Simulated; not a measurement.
**ZnS (F-43m): Te_S, q = −1**

One charge state (−1) of a substitutional impurity in ZnS (F-43m), run in a cell of 54 host atoms with 1 S taken out and 1 Te put in.

Main program and level: unnamed code; plane-wave PAW DFT, r2SCAN; relaxation and single points of a defect supercell at fixed charge in a uniform background.

### 1. Set-up

The cell holds 54 atoms: 27 Zn, 26 S and 1 Te. Its edges and angles: a = 11.435 Å, b = 11.435 Å, c = 11.435 Å, α = 60.0°, β = 60.0°, γ = 60.0°. It derives from ZnS (space group F-43m). Nearest the centre at fractional (0.250, 0.583, 0.583): Te10 at 0.00 Å, Zn35 at 2.33 Å, Zn17 at 2.33 Å, Zn29 at 2.33 Å, Zn33 at 2.33 Å, S16 at 3.81 Å, S12 at 3.81 Å, S52 at 3.81 Å. The cell carries charge −1.

Known beforehand: the electronic dielectric constant, 6.09, and the static one, 9.21, computed on the host (DFPT, PBEsol, on the r2SCAN cell), and a cell off the functional's own equilibrium shifts the ionic part.

The cell's shortest repeat is 11.4 Å.

The total moment is held at 1 μB.

### 2. Relaxation, r2SCAN

Each atom starts 0.05 Å or so off its site in a random direction: a symmetric start keeps its symmetry, and would miss off-centre moves and Jahn–Teller distortions. Forces are taken at one point at (¼, ¼, ¼). The cell holds 1 electron more than the neutral one, with a uniform background that keeps it neutral on the whole. The electron count is odd, so at least one spin is unpaired; this run locks the moment at 1 μB.

Input file qm1_M1.relax/input.yaml:

```yaml
crystal:
  lattice:
    - [0.0, 8.08548368, 8.08548368]
    - [8.08548368, 0.0, 8.08548368]
    - [8.08548368, 8.08548368, 0.0]
  atoms:
    - { symbol: Zn, position: [0.0, 0.0, 0.0] }
    - { symbol: S, position: [0.25, 0.25, 0.25] }
    - { symbol: Zn, position: [0.0, 0.0, 0.33333333] }
    - { symbol: S, position: [0.25, 0.25, 0.58333333] }
    - { symbol: Zn, position: [0.0, 0.0, 0.66666667] }
    - { symbol: S, position: [0.25, 0.25, 0.91666667] }
    - { symbol: Zn, position: [0.0, 0.33333333, 0.0] }
    - { symbol: S, position: [0.25, 0.58333333, 0.25] }
    - { symbol: Zn, position: [0.0, 0.33333333, 0.33333333] }
    - { symbol: Te, position: [0.25, 0.58333333, 0.58333333] }
    - { symbol: Zn, position: [0.0, 0.33333333, 0.66666667] }
    - { symbol: S, position: [0.25, 0.58333333, 0.91666667] }
    - { symbol: Zn, position: [0.0, 0.66666667, 0.0] }
    - { symbol: S, position: [0.25, 0.91666667, 0.25] }
    - { symbol: Zn, position: [0.0, 0.66666667, 0.33333333] }
    - { symbol: S, position: [0.25, 0.91666667, 0.58333333] }
    - { symbol: Zn, position: [0.0, 0.66666667, 0.66666667] }
    - { symbol: S, position: [0.25, 0.91666667, 0.91666667] }
    - { symbol: Zn, position: [0.33333333, 0.0, 0.0] }
    - { symbol: S, position: [0.58333333, 0.25, 0.25] }
    - { symbol: Zn, position: [0.33333333, 0.0, 0.33333333] }
    - { symbol: S, position: [0.58333333, 0.25, 0.58333333] }
    - { symbol: Zn, position: [0.33333333, 0.0, 0.66666667] }
    - { symbol: S, position: [0.58333333, 0.25, 0.91666667] }
    - { symbol: Zn, position: [0.33333333, 0.33333333, 0.0] }
    - { symbol: S, position: [0.58333333, 0.58333333, 0.25] }
    - { symbol: Zn, position: [0.33333333, 0.33333333, 0.33333333] }
    - { symbol: S, position: [0.58333333, 0.58333333, 0.58333333] }
    - { symbol: Zn, position: [0.33333333, 0.33333333, 0.66666667] }
    - { symbol: S, position: [0.58333333, 0.58333333, 0.91666667] }
    - { symbol: Zn, position: [0.33333333, 0.66666667, 0.0] }
    - { symbol: S, position: [0.58333333, 0.91666667, 0.25] }
    - { symbol: Zn, position: [0.33333333, 0.66666667, 0.33333333] }
    - { symbol: S, position: [0.58333333, 0.91666667, 0.58333333] }
    - { symbol: Zn, position: [0.33333333, 0.66666667, 0.66666667] }
    - { symbol: S, position: [0.58333333, 0.91666667, 0.91666667] }
    - { symbol: Zn, position: [0.66666667, 0.0, 0.0] }
    - { symbol: S, position: [0.91666667, 0.25, 0.25] }
    - { symbol: Zn, position: [0.66666667, 0.0, 0.33333333] }
    - { symbol: S, position: [0.91666667, 0.25, 0.58333333] }
    - { symbol: Zn, position: [0.66666667, 0.0, 0.66666667] }
    - { symbol: S, position: [0.91666667, 0.25, 0.91666667] }
    - { symbol: Zn, position: [0.66666667, 0.33333333, 0.0] }
    - { symbol: S, position: [0.91666667, 0.58333333, 0.25] }
    - { symbol: Zn, position: [0.66666667, 0.33333333, 0.33333333] }
    - { symbol: S, position: [0.91666667, 0.58333333, 0.58333333] }
    - { symbol: Zn, position: [0.66666667, 0.33333333, 0.66666667] }
    - { symbol: S, position: [0.91666667, 0.58333333, 0.91666667] }
    - { symbol: Zn, position: [0.66666667, 0.66666667, 0.0] }
    - { symbol: S, position: [0.91666667, 0.91666667, 0.25] }
    - { symbol: Zn, position: [0.66666667, 0.66666667, 0.33333333] }
    - { symbol: S, position: [0.91666667, 0.91666667, 0.58333333] }
    - { symbol: Zn, position: [0.66666667, 0.66666667, 0.66666667] }
    - { symbol: S, position: [0.91666667, 0.91666667, 0.91666667] }
  host:
    repeats: [3, 3, 3]
    atoms:
      - { symbol: Zn, position: [0.0, 0.0, 0.0] }
      - { symbol: S, position: [0.75, 0.75, 0.75] }
total_charge: -1
basis:
  ecutwfc: 500
  xc_grid: 2
hamiltonian:
  xc: r2scan
  pseudopotentials: { kind: paw, paw: { folder: soft_1 } }
kpoints:
  mp_grid: { grid: [1, 1, 1], shift: [0.25, 0.25, 0.25] }
magnetization:
  spin_polarized: true
  initial_magnetization: 1
  spin_locking: { lock_magnetization: hard }
scf:
  occupations: { method: fixed }
  max_iter: 60
output:
  forces: true
  charged_corrections:
    epsilon: 6.09
    static_epsilon: 9.21
    defect_position: [0.25, 0.583333, 0.583333]
relax:
  f_tol: 0.02
  max_steps: 80
  random_displacement: { amplitude: 0.05, seed: 2908 }
checkpoint:
  write: "../qm1_M1.relax.run"
  compress: false
  write_wavefunctions: true
  write_every: 100000
```

Launch:

```
> dft run input.yaml --threads 8 --pin off --max-ram 15073MiB --backend cpu --events-out ev --progress --plain --runs-dir out
```

Numbers of over 12 decimals in the logs are rounded to 6 here.

The program printed:

```text
[... repeated set-up lines and file paths are left out, and long positions are rounded to six places ...]
Warning: This run holds its total moment fixed (magnetization.spin_locking.lock_magnetization: hard) and mixes its density by anderson or broyden (scf.mixing.algorithm, typed or taken by auto). [...]
Engine: dft, aarch64-unknown-linux-gnu
Pseudopotentials: kind: paw
Pseudopotential: Zn, paw, valence charge 12, recommended cutoff 500 eV (meta_gga), soft_1/Zn.paw
Pseudopotential: S, paw, valence charge 6, recommended cutoff 500 eV (meta_gga), soft_1/S.paw
Pseudopotential: Te, paw, valence charge 16, recommended cutoff 500 eV (meta_gga), soft_1/Te.paw
Functional definition: r2SCAN
  parameter k0 = 0.174
  parameter k1 = 0.065
  parameter a1 = 4.9479
  exchange = r2scan_x(k0 = k0, k1 = k1, a1 = a1)
  correlation = r2scan_c
Crystal: 54 atoms, lattice volume = 1057.178 Å³
Basis set: ecut = 500 eV, 26813 PW (Γ), exchange–correlation on 180×180×180 points (8 copies of the dense FFT grid, shifted against one another)
Bands: 303, of which v1, the nominal top of the filled ones, is band 249 counted from 1 (248 counted from 0)
Symmetry: 1 space group operations
k-points: 1
Non-local potential: Zn, projectors of the file, l = 0: 2, l = 1: 2, l = 2: 3, l = 3: 1
Non-local potential: S, projectors of the file, l = 0: 2, l = 1: 2, l = 2: 1
Non-local potential: Te, projectors of the file, l = 0: 2, l = 1: 2, l = 2: 2, l = 3: 1
PAW form: soft (Blöchl's): semilocal exchange-correlation on the pseudo side does not see the compensation charge
PAW frozen core: Zn, regenerated for the run's functional (the file was generated under x = pbe(κ = 0.804, μ = 0.219515), c = pbe(β = 0.066725))
PAW frozen core: S, regenerated for the run's functional (the file was generated under x = pbe(κ = 0.804, μ = 0.219515), c = pbe(β = 0.066725))
PAW frozen core: Te, regenerated for the run's functional (the file was generated under x = pbe(κ = 0.804, μ = 0.219515), c = pbe(β = 0.066725))
PAW one-centre angular grid: Zn, 590 points (default); XC on 160 Gauss nodes
PAW one-centre angular grid: S, 302 points (default); XC on 160 Gauss nodes
PAW one-centre angular grid: Te, 590 points (default); XC on 160 Gauss nodes
Initial density: superposition of atomic densities (chi_scale 0.1, normalization cell, long waves kept (reshape's long-wave potential 0.13 eV rms))
Starting moments: Σ|m| = 1 μB on 54 of 54 sites
Initial wavefunctions: pseudopotential atomic-orbital guess
Functional: x = r2scan, c = r2scan; τ floored in thin density (d = 2e-4 eV/Å³)
iter 1 solved again at ethr=2.51e-3 eV; its pass at ethr=3.10e-3 eV (dr2=1.25e1 eV) is discarded
SCF iter   1: F=—  HF=-120377.592339 eV  |F-HF|=—  |Δ(HF+E_count)|=         —  Δρ=2.36e-2 (↑2.15e-2 ↓2.36e-2)  dr2=1.26e1  dr2_τ=1.13e-1  dr2_m=1.63e-2  M=1.000 μB ∫|m|=1.001 μB  β_m=1.20  ethr=2.51e-3  ⟨swp⟩=1.0  Hψ=2900  notcnv=0  defer=94
preconditioner: auto → Resta (q_TF=auto, 2.406 Å⁻¹)  ε∞=5.5  [insulator: Δε(μ)=0.632 eV  Ē_g=11.872 eV  n_scr=258 (ndim 8)  ℏωp=25.2 eV  f_vac=0.000  ε∞_Penn≈5.5]
spin=Collinear: Resta preconditioning applied to the charge; magnetization (m = ρ↑ − ρ↓) channel mixes plain (no charge-response kernel on spin).
SCF iter   2: F=—  HF=-120377.395545 eV  |F-HF|=—  |Δ(HF+E_count)|=   1.97e-1  Δρ=1.41e-2 (↑1.41e-2 ↓1.40e-2)  dr2=5.65e0  dr2_τ=1.00e-2  dr2_m=1.95e-4  M=1.000 μB ∫|m|=1.030 μB  β_m=1.20  ethr=2.51e-3  ⟨swp⟩=3.0  Hψ=907  notcnv=0  defer=101  κ⁻¹=1.0e0(r=1)
SCF iter   3: F=—  HF=-120377.477503 eV  |F-HF|=—  |Δ(HF+E_count)|=   8.20e-2  Δρ=5.19e-3 (↑5.15e-3 ↓5.19e-3)  dr2=9.94e-1  dr2_τ=2.66e-3  dr2_m=1.08e-3  M=1.000 μB ∫|m|=1.064 μB  β_m=1.20  ethr=1.14e-3  ⟨swp⟩=3.5  Hψ=1088  notcnv=0  defer=103  κ⁻¹=4.8e-2(r=2)
SCF iter   4: F=—  HF=-120377.484790 eV  |F-HF|=—  |Δ(HF+E_count)|=   7.29e-3  Δρ=1.90e-3 (↑1.64e-3 ↓1.90e-3)  dr2=1.00e-1  dr2_τ=5.86e-4  dr2_m=9.88e-4  M=1.000 μB ∫|m|=1.080 μB  β_m=1.20  ethr=2.00e-4  ⟨swp⟩=4.0  Hψ=968  notcnv=0  defer=103  κ⁻¹=1.0e-2(r=3)
SCF iter   5: F=—  HF=-120377.507876 eV  |F-HF|=—  |Δ(HF+E_count)|=   2.31e-2  Δρ=1.22e-3 (↑1.22e-3 ↓1.13e-3)  dr2=4.22e-2  dr2_τ=1.84e-4  dr2_m=9.53e-5  M=1.000 μB ∫|m|=1.078 μB  β_m=1.20  ethr=2.02e-5  ⟨swp⟩=3.0  Hψ=817  notcnv=0  defer=105  κ⁻¹=2.1e-3(r=4)
SCF iter   6: F=—  HF=-120377.516132 eV  |F-HF|=—  |Δ(HF+E_count)|=   8.26e-3  Δρ=3.45e-4 (↑2.88e-4 ↓3.45e-4)  dr2=3.42e-3  dr2_τ=3.28e-5  dr2_m=5.53e-5  M=1.000 μB ∫|m|=1.079 μB  β_m=1.20  ethr=8.49e-6  ⟨swp⟩=3.0  Hψ=958  notcnv=0  defer=105  κ⁻¹=3.2e-4(r=5)
SCF iter   7: F=—  HF=-120377.516961 eV  |F-HF|=—  |Δ(HF+E_count)|=   8.29e-4  Δρ=2.55e-4 (↑2.55e-4 ↓2.47e-4)  dr2=1.96e-3  dr2_τ=1.36e-5  dr2_m=9.18e-7  M=1.000 μB ∫|m|=1.078 μB  β_m=1.20  ethr=6.87e-7  ⟨swp⟩=1.0  Hψ=606  notcnv=0  defer=105  κ⁻¹=3.8e-5(r=6)
SCF iter   8: F=—  HF=-120377.517776 eV  |F-HF|=—  |Δ(HF+E_count)|=   8.16e-4  Δρ=7.57e-5 (↑7.57e-5 ↓6.91e-5)  dr2=1.68e-4  dr2_τ=1.78e-6  dr2_m=6.35e-7  M=1.000 μB ∫|m|=1.077 μB  β_m=1.20  ethr=3.93e-7  ⟨swp⟩=2.0  Hψ=1011  notcnv=0  defer=105  κ⁻¹=3.0e-6(r=7)
SCF iter   9: F=—  HF=-120377.517792 eV  |F-HF|=—  |Δ(HF+E_count)|=   1.62e-5  Δρ=7.18e-5 (↑7.07e-5 ↓7.18e-5)  dr2=1.13e-4  dr2_τ=7.09e-7  dr2_m=9.99e-8  M=1.000 μB ∫|m|=1.077 μB  β_m=1.20  ethr=3.38e-8  ⟨swp⟩=2.0  Hψ=978  notcnv=0  defer=105  κ⁻¹=9.9e-7(r=8)
SCF iter  10: F=—  HF=-120377.517766 eV  |F-HF|=—  |Δ(HF+E_count)|=   2.68e-5  Δρ=2.31e-5 (↑2.31e-5 ↓2.09e-5)  dr2=1.39e-5  dr2_τ=9.65e-8  dr2_m=1.10e-7  M=1.000 μB ∫|m|=1.077 μB  β_m=1.20  ethr=2.27e-8  ⟨swp⟩=2.0  Hψ=793  notcnv=0  defer=105  κ⁻¹=6.1e-7(r=8)
SCF iter  11: F=-120377.517750 eV  HF=-120377.517748 eV  |F-HF|=2.31e-6  |Δ(HF+E_count)|=   1.74e-5  Δρ=9.21e-6 (↑9.14e-6 ↓9.21e-6)  dr2=1.65e-6  dr2_τ=1.15e-8  dr2_m=1.23e-8  M=1.000 μB ∫|m|=1.077 μB  ethr=2.01e-9  ⟨swp⟩=4.0  Hψ=2031  notcnv=0
SCF 1 converged in 11 iterations: F = -120377.517750 eV  dr2 = 1.65e-6
  greatest PAW one-centre occupation: 0.997 electrons in one spin orbital (limit 2), on the Te atom at site 9 (counted from 0), in its partial waves of l = 2
relax step   1: F+E_penalty+E_count = -120377.51775050 eV  Δ(F+E_penalty+E_count) = +0.000e0 eV  max|allowed force component| = 2.207e0 eV/Å  Δτ_max = 0.0000 Å  (11 SCF iters, dr2 threshold 1.00e-5 eV, accepted)
[... the SCF cycles and remarks between the steps are left out from here to the last step ...]
relax step   2: F+E_penalty+E_count = -120378.92270974 eV  Δ(F+E_penalty+E_count) = -1.405e0 eV  max|allowed force component| = 5.137e-1 eV/Å  Δτ_max = 0.1938 Å  (9 SCF iters, dr2 threshold 1.00e-4 eV, accepted)
[...]
SCF iter   3: F=—  HF=-120379.131951 eV  |F-HF|=—  |Δ(HF+E_count)|=   2.88e-5  Δρ=1.77e-4 (↑1.73e-4 ↓1.77e-4)  dr2=6.36e-4  dr2_τ=2.23e-6  dr2_m=1.24e-7  M=1.000 μB ∫|m|=1.077 μB  β_m=1.20  ethr=2.79e-7  ⟨swp⟩=1.5  Hψ=509  notcnv=0  defer=105  κ⁻¹=2.6e-2(r=2)
SCF iter   4: F=—  HF=-120379.132049 eV  |F-HF|=—  |Δ(HF+E_count)|=   9.80e-5  Δρ=2.82e-5 (↑2.62e-5 ↓2.82e-5)  dr2=3.80e-5  dr2_τ=9.81e-8  dr2_m=1.77e-7  M=1.000 μB ∫|m|=1.077 μB  β_m=1.20  ethr=1.28e-7  ⟨swp⟩=2.5  Hψ=942  notcnv=0  defer=100  κ⁻¹=7.6e-4(r=3)
SCF iter   5: F=—  HF=-120379.132688 eV  |F-HF|=—  |Δ(HF+E_count)|=   6.40e-4  Δρ=1.98e-5 (↑1.98e-5 ↓1.91e-5)  dr2=2.07e-5  dr2_τ=4.01e-8  dr2_m=2.97e-8  M=1.000 μB ∫|m|=1.077 μB  β_m=1.20  ethr=7.64e-9  ⟨swp⟩=2.5  Hψ=970  notcnv=0  defer=98  κ⁻¹=4.8e-4(r=4)
SCF iter   6: F=—  HF=-120379.132694 eV  |F-HF|=—  |Δ(HF+E_count)|=   5.14e-6  Δρ=4.77e-6 (↑4.72e-6 ↓4.77e-6)  dr2=9.92e-7  dr2_τ=8.00e-9  dr2_m=3.58e-8  M=1.000 μB ∫|m|=1.077 μB  β_m=1.20  ethr=4.17e-9  ⟨swp⟩=3.0  Hψ=968  notcnv=0  defer=98  κ⁻¹=6.6e-5(r=5)
SCF iter   7: F=—  HF=-120379.132694 eV  |F-HF|=—  |Δ(HF+E_count)|=   2.97e-7  Δρ=3.29e-6 (↑3.29e-6 ↓3.26e-6)  dr2=4.77e-7  dr2_τ=1.57e-9  dr2_m=8.63e-10  M=1.000 μB ∫|m|=1.077 μB  β_m=1.20  ethr=2.00e-10  ⟨swp⟩=2.5  Hψ=1005  notcnv=0  defer=98  κ⁻¹=1.8e-5(r=6)
SCF iter   8: F=-120379.132694 eV  HF=-120379.132694 eV  |F-HF|=7.63e-8  |Δ(HF+E_count)|=   4.58e-7  Δρ=1.35e-6 (↑1.35e-6 ↓1.31e-6)  dr2=6.49e-8  dr2_τ=3.86e-10  dr2_m=4.10e-10  M=1.000 μB ∫|m|=1.077 μB  ethr=2.01e-11  ⟨swp⟩=3.0  Hψ=2120  notcnv=0
SCF 5 converged in 8 iterations: F = -120379.132694 eV  dr2 = 6.49e-8
relax step   5: F+E_penalty+E_count = -120379.13269435 eV  Δ(F+E_penalty+E_count) = -3.910e-3 eV  max|allowed force component| = 1.814e-2 eV/Å  Δτ_max = 0.0075 Å  (8 SCF iters, accepted)
NSCF: frozen V_eff on 1 k-points
the band table was solved once a step of the walk had ended and its energy, with any forces and stress, was formed, with the checks that follow a solve (2681 applications of the Hamiltonian). They found nothing against the state; [...]
iter 1 solved again at ethr=1.30e-11 eV; its pass at ethr=3.10e-3 eV (dr2=6.46e-8 eV) is discarded
SCF iter   1: F=—  HF=-120379.132694 eV  |F-HF|=—  |Δ(HF+E_count)|=         —  Δρ=1.35e-6 (↑1.35e-6 ↓1.31e-6)  dr2=6.45e-8  dr2_τ=3.87e-10  dr2_m=4.10e-10  M=1.000 μB ∫|m|=1.077 μB  β_m=1.20  ethr=1.30e-11  ⟨swp⟩=1.0  Hψ=1686  notcnv=0
SCF iter   2: F=-120379.132694 eV  HF=-120379.132694 eV  |F-HF|=4.57e-8  |Δ(HF+E_count)|=   3.80e-8  Δρ=1.05e-6 (↑1.03e-6 ↓1.05e-6)  dr2=4.17e-8  dr2_τ=1.57e-10  dr2_m=1.24e-11  M=1.000 μB ∫|m|=1.077 μB  ethr=1.30e-11  ⟨swp⟩=3.0  Hψ=1385  notcnv=0
SCF 6 converged in 2 iterations: F = -120379.132694 eV  dr2 = 4.17e-8
NSCF: frozen V_eff on 1 k-points
the band table was solved once a step of the walk had ended and its energy, with any forces and stress, was formed, with the checks that follow a solve (1859 applications of the Hamiltonian). They found nothing against the state; [...]
SCF converged after 2 iterations
Stability not checked: this state was not tested for a lower state beside it, because the mixer in use, unlike msr1, does not test its closes by its own steps (another_mixer; see scf.mixing.algorithm and scf.lower_state_search)
Magnetization: 1.0000 μB (249.0000 up, 248.0000 down)
Absolute magnetization: 1.0917 μB (∫|ρ↑−ρ↓|, with the PAW one-centre terms)
Spin contamination: 0.0003 ħ² per cell (⟨S²⟩ above its minimum at these occupations)
Per-site moments (μB) at R_I (Å): [(0.0085807, 0.959668), (0.013840, 0.958675), (0.00754034, 0.958000), [... 51 left out ...]
Free energy (F): -120379.132694 eV
Harris-Foulkes:  -120379.132694 eV  (|F-HF|=4.57e-8)
Internal energy: -120379.132694 eV  (E = F + TS)
E sigma→0 (E₀):  -120379.132694 eV
Fermi energy:    8.930014 (↑ 8.930014, ↓ 5.976215) eV
--- Per-component energies (eV) ---
  E_band       = -229.051132
  E_kinetic    = 6902.540291
  E_local      = -62766.022096  (includes V_loc(G=0)·N_el)
  E_nonlocal   = 23279.981393
  E_hartree    = 24231.236121
  E_xc         = -4201.216763
  E_vxc        = -3834.259328  (∫ρ·V_xc dr)
  E_paw        = -72484.892571  (= ΣΔE_a)
  E_vpaw       = -12461.262646  (= ΣTr[D̂ρ^β])
  E_aug_tail   = 0.001898  (compensation charges beyond the density's cutoff)
  E_vtau       = 187.500257  (kinetic-family band-sum trace: ∫τ·v_τ [+ j·A + Jᵃ·Aᵃ] dr)
  E_ewald      = -35333.261250
  E_core_change = -7.499716  (= ΣΔE_core)
  E_smearing   = -0.000000  (= −TS)
  E_closure    = -0.000000  (closes the sum)
  E_deformation_potential = -12.128948  (in the stress; not in F)
  Σ components = -120379.132694   (vs F -120379.132694, Δ=0.00e0)
--- Forces (eV/Å), atoms counted from 1 ---
  atom   1  Zn    -0.00060475     0.00385198     0.00105827
  atom   2  S      0.00320389    -0.00005041     0.00285784
  [... 7 atoms left out ...]
  atom  10  Te    -0.00079382     0.00056025    -0.00204232
  [... 1 atom left out ...]
  atom  12  S      0.00259003     0.00190707     0.00604281
  [... 3 atoms left out ...]
  atom  16  S      0.00154839    -0.00019877     0.00789697
  atom  17  Zn    -0.01133371     0.00477300     0.01168477
  [... 10 atoms left out ...]
  atom  28  S      0.00635071     0.00679243     0.00242665
  atom  29  Zn     0.00785652    -0.01486884     0.01006016
  [... 3 atoms left out ...]
  atom  33  Zn     0.01239872     0.01396944    -0.01667780
  [... 1 atom left out ...]
  atom  35  Zn    -0.00538267    -0.01812472    -0.01623446
  [... 12 atoms left out ...]
  atom  48  S      0.00596606     0.00019787    -0.00394558
  [... 3 atoms left out ...]
  atom  52  S      0.00522486    -0.00267389     0.00303469
  [... 2 atoms left out ...]
  max |Σ_I F_I| component: 6.79e-4 eV/Å
--- Charged-cell corrections in eV (Makov–Payne, q = -1.000 e, ε = 9.210) ---
  F (periodic)     = -120379.132694  (uncorrected; the corrections below are reported, never added to it)
  E_corr1          = +0.221642  (monopole, q²α_M/2εL)
  F Makov-Payne    = -120378.911052  (F + E_corr1; no measured alignment; for a localised charge, not one spread in a band: unchecked)
  no potential alignment in this run, which stands beside a crystal: run the host's input off dft write-host-input, and read the two finished runs by dft place-levels (neither reads a slab, a wire or a sheet, whose cell leaves a vacuum)
--- Band table (eV) ---
  k-point 0 ↑: bands = ["-30.0142", "-30.0026", "-30.0023", "-29.9837", [... 295 left out ...] "13.0496", "13.0506", "13.0672", "13.1549"]
  k-point 0 ↓: bands = ["-30.0121", "-30.0008", "-30.0005", "-29.9822", [... 295 left out ...] "13.0823", "13.0832", "13.1024", "13.1847"]
--- Relaxed structure (5 steps of the walk, 4 accepted, 0 SCFs on fresh bases) ---
  F+E_penalty+E_count = -120379.13269435 eV   max|allowed force component| = 1.814e-2 eV/Å
  atoms:
    - { symbol: Zn, position: [0.000819, -0.000434, -0.000409] }
    - { symbol: S, position: [0.250502, 0.249756, 0.249977] }
    [... 7 atoms left out ...]
    - { symbol: Te, position: [0.250968, 0.582995, 0.582910] }
    [... 1 atom left out ...]
    - { symbol: S, position: [0.250195, 0.582744, 0.920671] }
    [... 3 atoms left out ...]
    - { symbol: S, position: [0.250113, 0.920410, 0.583005] }
    - { symbol: Zn, position: [-0.021999, 0.673244, 0.673974] }
    [... 10 atoms left out ...]
    - { symbol: S, position: [0.588458, 0.582256, 0.582753] }
    - { symbol: Zn, position: [0.341625, 0.310004, 0.673833] }
    [... 3 atoms left out ...]
    - { symbol: Zn, position: [0.341518, 0.673648, 0.309813] }
    [... 1 atom left out ...]
    - { symbol: Zn, position: [0.341824, 0.673574, 0.673872] }
    [... 12 atoms left out ...]
    - { symbol: S, position: [0.914323, 0.582491, 0.920975] }
    [... 3 atoms left out ...]
    - { symbol: S, position: [0.914297, 0.920394, 0.582981] }
    [... 2 atoms left out ...]
```

It took 3.4 min on 8 threads of Arm Neoverse V1, shared host; peak memory 5.1 GiB.

The steps of the relaxation:

| step | energy less that of the first step (eV) | largest force component (eV/Å) |
| --- | --- | --- |
| 1 | 0.0000 | 2.2074 |
| 2 | -1.4050 | 0.5137 |
| 3 | -1.6110 | 0.0765 |
| 4 | -1.6061 | 0.0601 |
| 5 | -1.6149 | 0.0181 |

Relaxation step 4 was tried and not accepted.

The atoms that moved most (Å, from the sites as typed, ahead of the random displacement, the mean shift of all atoms taken out):

| atom | dx | dy | dz | length |
| --- | --- | --- | --- | --- |
| Zn33 | -0.129 | -0.128 | 0.121 | 0.218 |
| Zn29 | -0.126 | 0.120 | -0.124 | 0.214 |
| Zn17 | 0.117 | -0.123 | -0.127 | 0.212 |
| Zn35 | 0.119 | 0.122 | 0.123 | 0.210 |
| S22 | -0.031 | 0.034 | 0.011 | 0.047 |
| S26 | -0.030 | 0.011 | 0.033 | 0.046 |
| S14 | 0.009 | -0.029 | 0.034 | 0.046 |
| S28 | -0.009 | 0.032 | 0.031 | 0.045 |

The largest force component ends at 0.0181 eV/Å, within the tolerance of 0.02 eV/Å. The energy fell by 1.61 eV, counted from the randomly displaced start.

Neighbours of Te10 at the end:

| atom | distance (Å) |
| --- | --- |
| Zn35 | 2.543 |
| Zn17 | 2.549 |
| Zn29 | 2.549 |
| Zn33 | 2.550 |
| S4 | 3.852 |
| S26 | 3.853 |
| S16 | 3.854 |
| S52 | 3.854 |
| S28 | 3.854 |
| S14 | 3.854 |
| S8 | 3.855 |
| S12 | 3.856 |
| S22 | 3.856 |
| S46 | 3.857 |
| S6 | 3.857 |
| S48 | 3.858 |

[end of part 1 of 2]

[Logs are printed without paths, hosts, clocks, repeated set-up lines and the standing remarks that a program may print on its own settings, such as how far it seeks lower states.]

[Hosts, paths, dates, database ids (printed as entryN), source tags and the programs' standing remarks are cut or masked in the printed files.]

[A defect's name tells the site on which it was built; relaxed atoms can leave that site.]

[For some hosts the program warned that the k-mesh of the response run may be too coarse for force constants and the static dielectric constant; such warnings are not shown here.]
